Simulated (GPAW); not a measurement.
# CaS (Oldhamite): optical spectrum from first principles

Aim: the dielectric function of CaS (Oldhamite), and the optical constants that follow from it. The cell comes from an older database entry, whose edges can differ from later determinations, mostly by under a per cent.

Program: GPAW 26.7.0. Level of theory: DFT, LDA, plane-wave PAW (GPAW data sets), scalar-relativistic, RPA, optical limit. Results are calculated unless marked as measured.

This is a report of a sequence of runs, with most program output left out.

The database entry behind the starting cell differs from later determinations by our own check (0.1 to 0.3 % short, probably kX units), so it need not match the best structure at ambient conditions.

## 1. The starting structure

Symmetry: Fm-3m, No. 225, cubic system. Conventional cell: a = 5.686 Å, b = 5.686 Å, c = 5.686 Å, α = 90.00°, β = 90.00°, γ = 90.00°. Nearest to Ca lie 6 S at 2.84 Å. Nearest to S lie 6 Ca at 2.84 Å. Farther neighbours and most contacts between anions are not listed.

## 2. Ground state

First the ground state: is it a metal or has it a gap?

This step: DFT, LDA, plane-wave PAW (GPAW data sets), scalar-relativistic, ground state (GPAW 26.7.0).

Contents of gs.py:

```python
from ase import Atoms
from ase.dft.bandgap import bandgap
from gpaw import GPAW, PW, FermiDirac

atoms = Atoms(['Ca', 'S'],
              cell=[[0.000000000000, 2.843000000000, 2.843000000000],
                    [2.843000000000, 0.000000000000, 2.843000000000],
                    [2.843000000000, 2.843000000000, 0.000000000000]],
              scaled_positions=[[0.000000000000, 0.000000000000, 0.000000000000],
                                [0.500000000000, 0.500000000000, 0.500000000000]],
              pbc=[True, True, True])
atoms.calc = GPAW(mode=PW(400), xc='LDA', kpts={'size': (7, 7, 7), 'gamma': True},
                  occupations=FermiDirac(0.05), maxiter=150, txt='gs.txt')
print('energy (eV)', atoms.get_potential_energy())
print('Fermi level (eV)', atoms.calc.get_fermi_level())
print('valence electrons', atoms.calc.get_number_of_electrons())
print('gap (eV)', bandgap(atoms.calc, output=None)[0])
print('direct gap (eV)', bandgap(atoms.calc, direct=True, output=None)[0])
atoms.calc.write('gs.gpw')
```

The run is started by

```console
$ OMP_NUM_THREADS=1 python gs.py
```

Run time: 3.5 s. Hardware: 1 thread of Arm Neoverse V1, shared host; peak memory 0.15 GiB.

This step gave:

- energy: -11.47 eV
- Fermi energy: 5.547 eV
- gap on the k-mesh: 2.692 eV
- direct gap on the mesh: 3.608 eV
- electrons: 16

There is a gap, 2.69 eV on this mesh (points off the mesh can give less), so no carriers' term is needed.

## 3. Bands for the response

At the fixed density, many empty bands are solved on the mesh of the response, since the spectrum sums over them.

This step: DFT, LDA, plane-wave PAW (GPAW data sets), scalar-relativistic, bands at fixed density (GPAW 26.7.0).

Contents of nscf.py:

```python
from ase.dft.bandgap import bandgap
from gpaw import GPAW, FermiDirac

calc = GPAW('gs.gpw').fixed_density(kpts={'size': (16, 16, 16), 'gamma': True}, nbands=38, convergence={'bands': 32},
                                    occupations=FermiDirac(0.001), txt='nscf.txt')
print('gap (eV)', bandgap(calc, output=None)[0])
print('direct gap (eV)', bandgap(calc, direct=True, output=None)[0])
print('top band over the Fermi level (eV)', min(calc.get_eigenvalues(kpt=k)[31] for k in range(len(calc.get_ibz_k_points()))) - calc.get_fermi_level())
calc.write('full.gpw', mode='all')
```

The run is started by

```console
$ OMP_NUM_THREADS=1 python nscf.py
```

It took 79 s on 1 thread; peak memory 0.24 GiB.

Read-outs, printed or worked out from the files:

```
gap on the k-mesh      : 2.164 eV
direct gap on the mesh : 2.990 eV
```

## 4. Dielectric function, RPA

Transitions between filled and empty bands, summed over the zone, give the optical response, so mesh, band count and broadening shape it.

The induced potential is part of this response.

This step: DFT, LDA, plane-wave PAW (GPAW data sets), scalar-relativistic, RPA, optical limit (GPAW 26.7.0).

Contents of df.py:

```python
from gpaw.response.df import DielectricFunction

df = DielectricFunction('full.gpw', frequencies={'type': 'nonlinear', 'domega0': 0.03, 'omega2': 8},
                        ecut=30,
                        eta=0.15,
                        nbands=32,
                        txt='df.txt')
for direction in ['x']:
    df.get_dielectric_function(xc='RPA', direction=direction, filename=f'df_{direction}.csv')
```

The run is started by

```console
$ OMP_NUM_THREADS=1 python df.py
```

It took 12 s on 1 thread; peak memory 0.22 GiB.

Read-outs, printed or worked out from the files:

| Item | Value |
| --- | --- |
| electronic dielectric constant ε∞, mean over x, y and z (by symmetry where fewer were run) | 4.982 |
| main peak of Im epsilon, first axis | 6.023 eV |

Some rows of df_x.csv (energy; Re and Im without local fields; Re and Im with them):

```text
0.000000, 5.700939, -0.000000, 4.982428, -0.000000
0.555532, 5.750588, 0.027365, 5.021592, 0.021568
1.143969, 5.922924, 0.062803, 5.157144, 0.049275
1.768324, 6.292549, 0.122203, 5.445854, 0.094950
2.431988, 7.093622, 0.278142, 6.062388, 0.211650
3.138794, 8.906406, 1.981290, 7.429964, 1.438295
3.893091, 8.129427, 4.700293, 7.152464, 3.406552
4.699832, 6.229841, 6.296701, 5.778314, 5.032840
5.564682, 4.104091, 6.828140, 4.052837, 5.589351
6.494155, 1.795182, 7.301148, 2.308866, 6.053962
7.495775, -0.644122, 6.445280, 0.113960, 5.896576
8.578281, -1.573300, 3.606188, -1.008019, 3.582518
9.751884, -0.667945, 1.639795, -0.642192, 1.513458
11.028587, 0.298075, 1.960427, 0.362622, 1.342385
12.422601, -0.798377, 1.454514, -0.276453, 1.630062
13.950874, -0.174824, 0.920637, 0.119460, 0.802208
15.633783, 0.052104, 0.571485, 0.457417, 0.685293
17.496047, 0.259404, 0.228521, 0.252157, 0.791034
19.567954, 0.655235, 0.148622, 0.493899, 0.422256
```

Values under the direct gap are tails of Lorentzian lines. The Im ε, E ∥ x by photon energy; read off at these points:

| photon energy (eV) | Im ε, E ∥ x |
| --- | --- |
| 0 | 0 |
| 1 | 0.0417 |
| 2 | 0.122 |
| 3 | 0.920 |
| 4 | 3.77 |
| 5 | 5.22 |
| 6 | 6.48 |
| 7 | 5.88 |
| 8 | 4.84 |
| 9 | 2.89 |
| 10 | 1.37 |
| 11 | 1.33 |
| 12 | 1.95 |
| 13 | 1.05 |
| 14 | 0.801 |
| 15 | 0.654 |
| 16 | 0.709 |
| 17 | 0.846 |
| 18 | 0.546 |
| 19 | 0.523 |

Table of Re ε, E ∥ x by photon energy:

photon energy (eV), Re ε, E ∥ x and a bar from the least value:
```
      0.0       4.98 ######################
      0.5       5.01 ######################
      1.0       5.11 #######################
      1.5       5.30 #######################
      2.0       5.61 ########################
      2.5       6.16 ##########################
      3.0       7.25 ##############################
      3.5       7.19 ##############################
      4.0       7.03 #############################
      4.5       6.09 ##########################
      5.0       4.96 ######################
      5.5       4.06 ###################
      6.0       3.32 ################
      6.5       2.29 #############
      7.0       1.31 #########
      7.5       0.10 #####
      8.0      -1.03 #
      8.5      -1.00 #
      9.0      -1.40 
      9.5      -1.10 #
     10.0      -0.31 ####
     10.5       0.05 #####
     11.0       0.32 ######
     11.5       0.38 ######
     12.0       0.16 #####
     12.5      -0.31 ####
     13.0      -0.16 ####
     13.5      -0.05 #####
     14.0       0.13 #####
     14.5       0.23 ######
     15.0       0.21 ######
     15.5       0.45 ######
     16.0       0.46 ######
     16.5       0.52 #######
     17.0       0.65 #######
     17.5       0.25 ######
     18.0       0.34 ######
     18.5       0.48 #######
     19.0       0.42 ######
     19.5       0.49 #######
```

The reflectivity at normal incidence, E ∥ x has structure finer than the step of the table below, so its rows give means over 0.5 eV, whole bins alone (the curve runs from 0 to 19.9 eV). Peaks (eV: height): 9.42: 39.8, 12.75: 25.2, 17.50: 10.9.

Reflectivity at normal incidence, E ∥ x against photon energy; means over each step:

photon energy (eV), reflectivity at normal incidence, E ∥ x (%) and a bar from the least value:
```
      0.5       14.6 #########
      1.0       15.0 ##########
      1.5       15.6 ##########
      2.0       16.5 ###########
      2.5       18.2 #############
      3.0       21.1 ###############
      3.5       22.7 #################
      4.0       24.1 ##################
      4.5       24.5 ##################
      5.0       25.1 ###################
      5.5       26.0 ####################
      6.0       27.7 #####################
      6.5       27.7 #####################
      7.0       29.2 #######################
      7.5       32.8 ##########################
      8.0       35.6 ############################
      8.5       34.4 ###########################
      9.0       37.3 ##############################
      9.5       36.5 #############################
     10.0       24.6 ##################
     10.5       17.8 ############
     11.0       13.7 ########
     11.5       13.9 #########
     12.0       18.1 ############
     12.5       23.7 ##################
     13.0       21.7 ################
     13.5       18.6 #############
     14.0       14.0 #########
     14.5       11.9 #######
     15.0       11.0 ######
     15.5        6.7 ##
     16.0        6.7 ##
     16.5        5.3 #
     17.0        5.9 #
     17.5       10.2 #####
     18.0        7.8 ###
     18.5        5.2 #
     19.0        5.8 #
     19.5        4.5
```

The loss function −Im 1/ε at q → 0, E ∥ x has structure finer than the step of the table below, so its rows give means over 0.5 eV, whole bins alone (the curve runs from 0 to 19.9 eV). Peaks (eV: height): 10.88: 0.752, 15.05: 1.40, 17.94: 1.33, 18.97: 1.17.

Values under the direct gap are tails of Lorentzian lines. The loss function −Im 1/ε at q → 0, E ∥ x by energy loss; means over each step:

```
energy loss (eV)  loss function −Im 1/ε at q → 0, E ∥ x
             0.5                                 7.7e-4
             1.0                                0.00160
             1.5                                0.00258
             2.0                                0.00391
             2.5                                0.00642
             3.0                                 0.0183
             3.5                                 0.0420
             4.0                                 0.0600
             4.5                                 0.0801
             5.0                                 0.0971
             5.5                                  0.113
             6.0                                  0.127
             6.5                                  0.148
             7.0                                  0.161
             7.5                                  0.170
             8.0                                  0.203
             8.5                                  0.253
             9.0                                  0.286
             9.5                                  0.429
            10.0                                  0.660
            10.5                                  0.702
            11.0                                  0.687
            11.5                                  0.573
            12.0                                  0.523
            12.5                                  0.623
            13.0                                  0.890
            13.5                                   1.07
            14.0                                   1.21
            14.5                                   1.14
            15.0                                   1.33
            15.5                                   1.07
            16.0                                   1.01
            16.5                                  0.939
            17.0                                  0.771
            17.5                                   1.12
            18.0                                   1.28
            18.5                                   1.05
            19.0                                   1.11
            19.5                                   1.02
```

The refractive index n and extinction k by photon energy:

```
photon energy (eV)      n        k
               0.0   2.23        0
               0.5   2.24  0.00431
               1.0   2.26  0.00921
               1.5   2.30   0.0156
               2.0   2.37   0.0257
               2.5   2.48   0.0475
               3.0   2.70    0.171
               3.5   2.72    0.459
               4.0   2.74    0.688
               4.5   2.61    0.857
               5.0   2.47     1.06
               5.5   2.35     1.20
               6.0   2.30     1.41
               6.5   2.09     1.45
               7.0   1.92     1.53
               7.5   1.73     1.70
               8.0   1.40     1.73
               8.5   1.17     1.54
               9.0  0.950     1.52
               9.5  0.669     1.25
              10.0  0.742    0.926
              10.5  0.854    0.827
              11.0  0.918    0.722
              11.5   1.02    0.813
              12.0   1.03    0.947
              12.5  0.802    0.975
              13.0  0.669    0.781
              13.5  0.662    0.700
              14.0  0.686    0.584
              14.5  0.741    0.565
              15.0  0.670    0.488
              15.5  0.788    0.413
              16.0  0.808    0.439
              16.5  0.817    0.381
              17.0  0.927    0.456
              17.5  0.735    0.536
              18.0  0.703    0.389
              18.5  0.769    0.330
              19.0  0.737    0.355
              19.5  0.754    0.285
```

Optical constants at common wavelengths, from n + ik = √ε:

| wavelength (nm) | n | k | R (%) | 1/α |
| --- | --- | --- | --- | --- |
| 1550 | 2.25 | 0.007 | 14.8 | 17 µm |
| 1064 | 2.27 | 0.011 | 15.1 | 7.6 µm |
| 450 | 2.58 | 0.078 | 19.5 | 461 nm |
| 405 | 2.72 | 0.209 | 21.6 | 154 nm |
| 365 | 2.73 | 0.420 | 22.5 | 69 nm |
| 248 | 2.47 | 1.058 | 24.9 | 19 nm |
| 193 | 2.12 | 1.402 | 27.5 | 11 nm |

Below the direct gap, k and the depth come from the tails of the Lorentzian lines, not from transitions.

Rows near the edge hang on the gap, which this functional as a rule makes too small, and phonon-assisted absorption is left out.

## 5. Summary of results

```json
{
  "electronic dielectric constant ε∞, mean over x, y and z (by symmetry where fewer were run) (RPA)": "4.98",
  "main peak of Im epsilon, first axis": "6.02 eV"
}
```

At this level (LDA, RPA) CaS has ε∞ = 4.98 and n = 2.25 at 1550 nm, and Im ε peaks at 6.0 eV. On the mesh the gap is 2.16 eV and the least direct gap 2.99 eV, so on this mesh the band edges lie at different points. Local fields change the static value along x from 5.70 to 4.98 (-13 %). Distinct maxima of Im ε, read by a parabola through the highest points, lie at 5.38 eV (5.9), 6.02 eV (6.5), 6.50 eV (6.1) and 7.37 eV (6.2). Excitons and phonon-assisted transitions are missing; LDA gaps are as a rule too small, which pulls the onset down and ε∞ up. The sum runs over mesh points, so small or evenly spaced maxima can still be ripples of the mesh.

[Machine, clock and banner lines and Python warnings are left out of the logs.]

[Logs are printed without paths, hosts, clocks, repeated set-up lines and the standing remarks that a program may print on its own settings, such as how far it seeks lower states.]

[Hosts, paths, dates, database ids (printed as entryN), source tags and the programs' standing remarks are cut or masked in the printed files.]
